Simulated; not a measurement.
**H_O in ThTi2O6 (C2/m): charge-transition levels and formation energies**

Charge states of H_O in ThTi2O6 (C2/m), set against the band edges. Model: a cell of 36 host atoms with 1 O taken out and 1 H put in.

Calculated with an electronic-structure code; place-levels on PBEsol runs: charge-transition levels and formation energies with image-charge correction and potential alignment at the atomic sites.

### Step 1. Starting point

The cell holds 36 atoms: 4 Th, 8 Ti, 23 O and 1 H. Its edges and angles: a = 7.981 Å, b = 8.814 Å, c = 10.563 Å, α = 47.6°, β = 103.6°, γ = 77.8°. It derives from ThTi2O6 (space group C2/m). Nearest the centre at fractional (0.332, 0.357, 0.668): H30 at 0.00 Å, Ti6 at 1.85 Å, Ti10 at 2.04 Å, Th4 at 2.31 Å, O26 at 2.45 Å, O14 at 2.70 Å, O22 at 2.74 Å, O20 at 2.96 Å.

Screening for the image-charge correction: ε∞ = principal values (5.17, 5.68, 5.77), ε0 = principal values (19.82, 32.71, 40.56), from a response run on this crystal (DFPT, PBEsol) at that run's own cell.

The cell's shortest repeat is 7.6 Å.

### Step 2. The runs of each charge state

Levels follow from differences of total energies between charge states, each relaxed by itself.

Random displacements of about 0.05 Å break the site symmetry at the start, so that the relaxation can reach a distorted minimum if there is one. Forces are taken at the zone centre alone. The cell holds 1 electron more than the neutral one, with a uniform background that keeps it neutral on the whole.

The sampling was tested on the host first: at the k-points planned (1x1x1 Gamma-centred) its energy lies -0.003 eV an atom from the dense-mesh value, under the bound of 0.02 eV set for this test; that bounds the host's error, not the defect's.

One of the inputs; charge, spin and start change from state to state.

The input, qm1.relax/input.yaml:

```yaml
crystal:
  lattice:
    - [-3.45695774, 3.80888117, 6.10237133]
    - [6.39536449, 0.0, 6.06550118]
    - [9.85232223, 3.80888117, -0.03687014]
  atoms:
    - { symbol: Th, position: [0.0, 0.0, 0.0] }
    - { symbol: Th, position: [0.0, 0.0, 0.5] }
    - { symbol: Th, position: [0.5, 0.5, 0.0] }
    - { symbol: Th, position: [0.5, 0.5, 0.5] }
    - { symbol: Ti, position: [0.21492243, 0.39172326, 0.28507757] }
    - { symbol: Ti, position: [0.21492243, 0.39172326, 0.78507757] }
    - { symbol: Ti, position: [0.71492243, 0.89172326, 0.28507757] }
    - { symbol: Ti, position: [0.71492243, 0.89172326, 0.78507757] }
    - { symbol: Ti, position: [0.28507757, 0.10827674, 0.21492243] }
    - { symbol: Ti, position: [0.28507757, 0.10827674, 0.71492243] }
    - { symbol: Ti, position: [0.78507757, 0.60827674, 0.21492243] }
    - { symbol: Ti, position: [0.78507757, 0.60827674, 0.71492243] }
    - { symbol: O, position: [0.43689662, 0.16078592, 0.06310338] }
    - { symbol: O, position: [0.43689662, 0.16078592, 0.56310338] }
    - { symbol: O, position: [0.93689662, 0.66078592, 0.06310338] }
    - { symbol: O, position: [0.93689662, 0.66078592, 0.56310338] }
    - { symbol: O, position: [0.06310338, 0.33921408, 0.43689662] }
    - { symbol: O, position: [0.06310338, 0.33921408, 0.93689662] }
    - { symbol: O, position: [0.56310338, 0.83921408, 0.43689662] }
    - { symbol: O, position: [0.56310338, 0.83921408, 0.93689662] }
    - { symbol: O, position: [0.27434707, 0.61943501, 0.22565293] }
    - { symbol: O, position: [0.27434707, 0.61943501, 0.72565293] }
    - { symbol: O, position: [0.77434707, 0.11943501, 0.22565293] }
    - { symbol: O, position: [0.77434707, 0.11943501, 0.72565293] }
    - { symbol: O, position: [0.16786483, 0.14309006, 0.33213517] }
    - { symbol: O, position: [0.16786483, 0.14309006, 0.83213517] }
    - { symbol: O, position: [0.66786483, 0.64309006, 0.33213517] }
    - { symbol: O, position: [0.66786483, 0.64309006, 0.83213517] }
    - { symbol: O, position: [0.33213517, 0.35690994, 0.16786483] }
    - { symbol: O, position: [0.33213517, 0.35690994, 0.66786483] }
    - { symbol: O, position: [0.83213517, 0.85690994, 0.16786483] }
    - { symbol: O, position: [0.83213517, 0.85690994, 0.66786483] }
    - { symbol: O, position: [0.22565293, 0.88056499, 0.27434707] }
    - { symbol: O, position: [0.22565293, 0.88056499, 0.77434707] }
    - { symbol: O, position: [0.72565293, 0.38056499, 0.27434707] }
    - { symbol: O, position: [0.72565293, 0.38056499, 0.77434707] }
  supercell: [1, 1, 1]
  defects: [{ substitution: { at: 29, symbol: H } }]
total_charge: -1
basis:
  ecutwfc: 420
  xc_grid: 2
hamiltonian:
  xc: pbesol
kpoints:
  mp_grid: { grid: [1, 1, 1] }
scf:
  occupations: { method: fixed }
  max_iter: 80
output:
  forces: true
  charged_corrections:
    epsilon: [[5.55, 0.0, 0.29], [0.0, 5.68, 0.0], [0.29, 0.0, 5.39]]
    static_epsilon: [[24.63, 0.0, 6.23], [0.0, 40.56, 0.0], [6.23, 0.0, 27.9]]
relax:
  f_tol: 0.02
  max_steps: 80
  random_displacement: { amplitude: 0.05, seed: 4270 }
checkpoint:
  write: "../qm1.relax.run"
  compress: false
  write_wavefunctions: true
  write_every: 100000
```

On the command line:

```sh
$ dft run input.yaml --threads 4 --pin off --max-ram 7536MiB --backend cpu --events-out ev --progress --plain --runs-dir out
```

The relaxed structure is kept and the sampling changed to a 2×2×2 shifted mesh.

The run of this state that the levels use, under PBEsol:

The input, qm1.point/input.yaml:

```yaml
crystal:
  checkpoint: "../qm1.relax.run"
  host: checkpoint
total_charge: -1
basis:
  ecutwfc: 420
  xc_grid: 2
hamiltonian:
  xc: pbesol
kpoints:
  mp_grid: { grid: [2, 2, 2], shift: [0.5, 0.5, 0.5] }
scf:
  occupations: { method: fermi_dirac, width: 0.01 }
  max_iter: 80
output:
  forces: true
  eigenvalues: true
  charged_corrections:
    epsilon: [[5.55, 0.0, 0.29], [0.0, 5.68, 0.0], [0.29, 0.0, 5.39]]
    static_epsilon: [[24.63, 0.0, 6.23], [0.0, 40.56, 0.0], [6.23, 0.0, 27.9]]
    defect_position: [0.332135, 0.35691, 0.667865]
  eigenstates: { localisation: true }
  populations: true
  band_densities: [{ bands: [v1, v1] }, { bands: [c1, c1] }]
  write_density: true
  write_potential: true
  volumetric_format: npy
checkpoint:
  read: "../qm1.relax.run"
  write: "../qm1.point.run"
  compress: false
  write_wavefunctions: false
  write_every: 100000
```

Relaxations under PBEsol at the zone centre alone; times on 4 threads of Arm Neoverse V1, shared host:

```
charge  moment (μB)  occupations    outcome  steps  largest displacement against the far atoms (Å)  time
    −1            0        fixed  converged     11                                            0.20  29 s
     0            1        fixed  converged     10                                            0.18  51 s
    +1            0        fixed  converged      9                                            0.18  20 s
    +2            1        fixed  converged      9                                            0.24  45 s
    −1            2        fixed  converged     12                                            0.20  85 s
```

Single points under PBEsol at a 2×2×2 shifted mesh; times on 4 threads of Arm Neoverse V1, shared host:

```
charge  moment (μB)  occupations    outcome  time
    −1            0  fermi-dirac  converged  31 s
     0            1  fermi-dirac  converged  88 s
    +1            0  fermi-dirac  converged  27 s
    +2            1  fermi-dirac  converged  63 s
    −1            2  fermi-dirac  converged  69 s
```

Distances (Å) from H30 to the nearest atoms after relaxation with PBEsol:

```
charge  moment (μB)       1.       2.      3.       4.      5.      6.
    −1            0  Ti 1.90  Ti 2.01  O 2.31  Th 2.40  O 2.57  O 2.61
    −1            2  Ti 1.90  Ti 2.03  O 2.31  Th 2.40  O 2.55  O 2.63
     0            1  Ti 1.90  Ti 2.05  O 2.32  Th 2.40  O 2.56  O 2.62
    +1            0  Ti 1.92  Ti 2.11  O 2.30  Th 2.41  O 2.58  O 2.61
    +2            1  Ti 1.90  Ti 2.12  O 2.29  Th 2.42  O 2.55  O 2.61
```

### Step 3. Levels against the band edges, PBEsol

A charged cell interacts with its images and the background, and its potential has another zero than the host's. place-levels removes the first by a point-charge model, screened by the static dielectric constant since the ions have relaxed around the charge, and the second by comparing potentials at atoms far from the defect.

The host is a run of the defect-free crystal in the same cutoffs, grids and k-points, so that basis and sampling errors cancel in part in the differences. Its band edges come from a run of the primitive cell that searches the zone for them. The host is run in a cell of 18 atoms on a matching mesh. Chemical potentials are energies per atom of O (O2 molecule) and H (H2 molecule), run with the same functional and cutoff.

The input, levels.point.yaml:

```yaml
host:
  run: host.point.run
  levels_from: { run: edges.point.run }
states: [qm1.point.run, q0_M1.point.run, qp1.point.run, qp2_M1.point.run, qm1_M2.point.run]
geometry_from:
  qm1.point.run: qm1.relax.run
  q0_M1.point.run: q0_M1.relax.run
  qp1.point.run: qp1.relax.run
  qp2_M1.point.run: qp2_M1.relax.run
  qm1_M2.point.run: qm1_M2.relax.run
  host.point.run: host.relax.run
chemical_potentials:
  O:
    energy: -558.282649
    dataset: "<sha256 of the dataset>"
  H:
    energy: -15.609288
    dataset: "<sha256 of the dataset>"
epsilon:
  - [5.55, 0.0, 0.29]
  - [0.0, 5.68, 0.0]
  - [0.29, 0.0, 5.39]
static_epsilon:
  - [24.63, 0.0, 6.23]
  - [0.0, 40.56, 0.0]
  - [6.23, 0.0, 27.9]
vertical:
  - { from: qm1.point.run, to: qm1.point_neutral.run }
  - { from: qp1.point.run, to: qp1.point_neutral.run }
  - { from: qp2_M1.point.run, to: qp2_M1.point_neutral.run }
  - { from: qm1_M2.point.run, to: qm1_M2.point_neutral.run }
```

On the command line:

```sh
$ dft place-levels levels.point.yaml -- --threads 4 --pin off --max-ram 7536MiB
```

Numbers of over 12 decimals in the logs are rounded to 6 here.

Output:

```text
[... repeated set-up lines and file paths are left out, and long positions are rounded to six places ...]
(+2/+1) 0.112 eV beneath the valence edge (-0.152 eV without the band-filling correction), in the valence band
(+1/0) 2.976 eV above the valence edge (+3.058 eV without the band-filling correction), in the conduction band; not on the lower envelope
(0/-1) 2.970 eV above the valence edge (+3.161 eV without the band-filling correction), 0.000 eV under the conduction edge; not on the lower envelope
(+1/-1) 2.973 eV above the valence edge (+3.109 eV without the band-filling correction), in the conduction band: charges between them are lowest nowhere
formation energy of charge +2: +1.762 eV with the Fermi level at the valence edge
formation energy of charge +1: +1.649 eV with the Fermi level at the valence edge
formation energy of charge 0: +4.625 eV with the Fermi level at the valence edge
formation energy of charge -1: +7.596 eV with the Fermi level at the valence edge
vertical -1 to 0: no energy, since no alignment is typed
  the change from vertical[0].from (qm1.point.run) to vertical[0].to (qm1.point_neutral.run): by its potential at epsilon [[5.55, 0, 0.29], [0, 5.68, 0], [0.29, 0, 5.39]] it stands at 0.266 0.247 0.727, with an rms radius of about 4.2 Å (2.6 2.1 2.6 Å across [...]
vertical +1 to 0: no energy, since no alignment is typed
  the change from vertical[1].from (qp1.point.run) to vertical[1].to (qp1.point_neutral.run): by its potential at epsilon [[5.55, 0, 0.29], [0, 5.68, 0], [0.29, 0, 5.39]] it stands at 0.240 0.346 0.758, with an rms radius of about 3.4 Å (2.0 1.9 2.0 Å across [...]
vertical +2 to 0: no energy, since no alignment is typed
  the change from vertical[2].from (qp2_M1.point.run) to vertical[2].to (qp2_M1.point_neutral.run): by its potential at epsilon [[5.55, 0, 0.29], [0, 5.68, 0], [0.29, 0, 5.39]] it stands at 0.265 0.340 0.734, with an rms radius of about 3.5 Å (2.1 1.9 2.1 Å [...]
vertical -1 to 0: no energy, since no alignment is typed
  the change from vertical[3].from (qm1_M2.point.run) to vertical[3].to (qm1_M2.point_neutral.run): by its potential at epsilon [[5.55, 0, 0.29], [0, 5.68, 0], [0.29, 0, 5.39]] it stands at 0.254 0.307 0.749, with an rms radius of about 4.2 Å (2.5 2.3 2.5 Å [...]
  edges by pbesol of host.levels_from (edges.point.run), its mesh sampled to repeats of 30.47 Å (the valence edge +0.162 eV and the conduction edge -0.188 eV from those of the host's own run), gap 2.970 eV; the host is sampled to repeats of 15.96 Å
  the defect's cells are sampled to repeats of 15.96 Å, like sampling
  charge +2: -85009.6201 eV with its correction of -0.276 eV, at epsilon [[24.63, 0, 6.23], [0, 40.56, 0], [6.23, 0, 27.9]], aligned at sites: -0.3127 eV, mean over 19 atomic sites at or beyond 3.81 Å from the host's site at [0.3323, 0.3558, 0.6677] by the [...]
  states[3] (qp2_M1.point.run): levels filled in part (TS 0.005 eV): its energy is of no whole electron's
  charge +1: -85001.2312 eV with its correction of -0.115 eV, at epsilon [[24.63, 0, 6.23], [0, 40.56, 0], [6.23, 0, 27.9]], aligned at sites: -0.2029 eV, mean over 19 atomic sites at or beyond 3.81 Å from the host's site at [0.3323, 0.3558, 0.6677] by the [...]
  charge 0: +0.000 eV for its dipole among its images, +0.000 omitted
  charge -1: -84977.9307 eV with its correction of +0.067 eV, at epsilon [[24.63, 0, 6.23], [0, 40.56, 0], [6.23, 0, 27.9]], aligned at sites: +0.0206 eV, mean over 19 atomic sites at or beyond 3.81 Å from the host's site at [0.3323, 0.3558, 0.6677] by the [...]
  charge -1: states[0] (qm1.point.run) stands 0.126 eV higher, with a moment of 0.00 μB against 2.00
  states[0] (qm1.point.run): levels filled in part (TS 0.002 eV): its energy is of no whole electron's
  of states[3] (qp2_M1.point.run): it parts from the run at its places by a charge that spreads by about 1.9 Å along one vector (1 Å or more is wide), by its potential at epsilon [[5.55, 0, 0.29], [0, 5.68, 0], [0.29, 0, 5.39]], taken for that of held ions [...]
  of states[2] (qp1.point.run): it parts from the run at its places by a charge that spreads by about 1.9 Å along one vector (1 Å or more is wide), by its potential at epsilon [[5.55, 0, 0.29], [0, 5.68, 0], [0.29, 0, 5.39]], taken for that of held ions (one [...]
  of states[1] (q0_M1.point.run): a band-filling correction moves a carrier to the host's band edge, which changes its energy by -0.082 eV; [...]
  of states[4] (qm1_M2.point.run): it parts from the run at its places by a charge that spreads by about 2.3 Å along one vector (1 Å or more is wide), by its potential at epsilon [[5.55, 0, 0.29], [0, 5.68, 0], [0.29, 0, 5.39]], taken for that of held ions [...]
  of states[0] (qm1.point.run): it parts from the run at its places by a charge that spreads by about 2.6 Å along one vector (1.2 Å or more is wide), by its potential at epsilon [[5.55, 0, 0.29], [0, 5.68, 0], [0.29, 0, 5.39]], taken for that of held ions [...]
  vertical[0].from (qm1.point.run): levels filled in part (TS 0.002 eV): its energy is of no whole electron's
  of vertical[0].from (qm1.point.run): its displacements don't fall off away from the defect: farther atoms stand 0.103 Å off the host's places. [...]
  of vertical[0].to (qm1.point_neutral.run): its displacements don't fall off away from the defect: farther atoms stand 0.103 Å off the host's places. [...]
  of vertical[1].from (qp1.point.run): its displacements don't fall off away from the defect: farther atoms stand 0.058 Å off the host's places. [...]
  vertical[1].to (qp1.point_neutral.run): levels filled in part (TS 0.006 eV): its energy is of no whole electron's
  of vertical[1].to (qp1.point_neutral.run): its displacements don't fall off away from the defect: farther atoms stand 0.058 Å off the host's places. [...]
  vertical[2].from (qp2_M1.point.run): levels filled in part (TS 0.005 eV): its energy is of no whole electron's
  of vertical[2].from (qp2_M1.point.run): its displacements don't fall off away from the defect: farther atoms stand 0.053 Å off the host's places. [...]
  vertical[2].to (qp2_M1.point_neutral.run): levels filled in part (TS 0.004 eV): its energy is of no whole electron's
  of vertical[2].to (qp2_M1.point_neutral.run): its displacements don't fall off away from the defect: farther atoms stand 0.053 Å off the host's places. [...]
  of vertical[3].from (qm1_M2.point.run): its displacements don't fall off away from the defect: farther atoms stand 0.068 Å off the host's places. [...]
  vertical[3].to (qm1_M2.point_neutral.run): levels filled in part (TS 0.001 eV): its energy is of no whole electron's
  of vertical[3].to (qm1_M2.point_neutral.run): its displacements don't fall off away from the defect: farther atoms stand 0.068 Å off the host's places. [...]
```

Run time: 0.5 s. Hardware: 4 threads of Arm Neoverse V1, shared host.

(Part 1 of 2 ends here.)

[Logs are printed without paths, hosts, clocks, repeated set-up lines and the standing remarks that a program may print on its own settings, such as how far it seeks lower states.]

[Hosts, paths, dates, database ids (printed as entryN), source tags and the programs' standing remarks are cut or masked in the printed files.]

[Where a table of states has a column of steps, it counts the stored structures, which are thinned; the runs took as many ionic steps or more.]

[A defect's name tells the site on which it was built; relaxed atoms can leave that site.]

[For some hosts the program warned that the k-mesh of the response run may be too coarse for force constants and the static dielectric constant; such warnings are not shown here.]
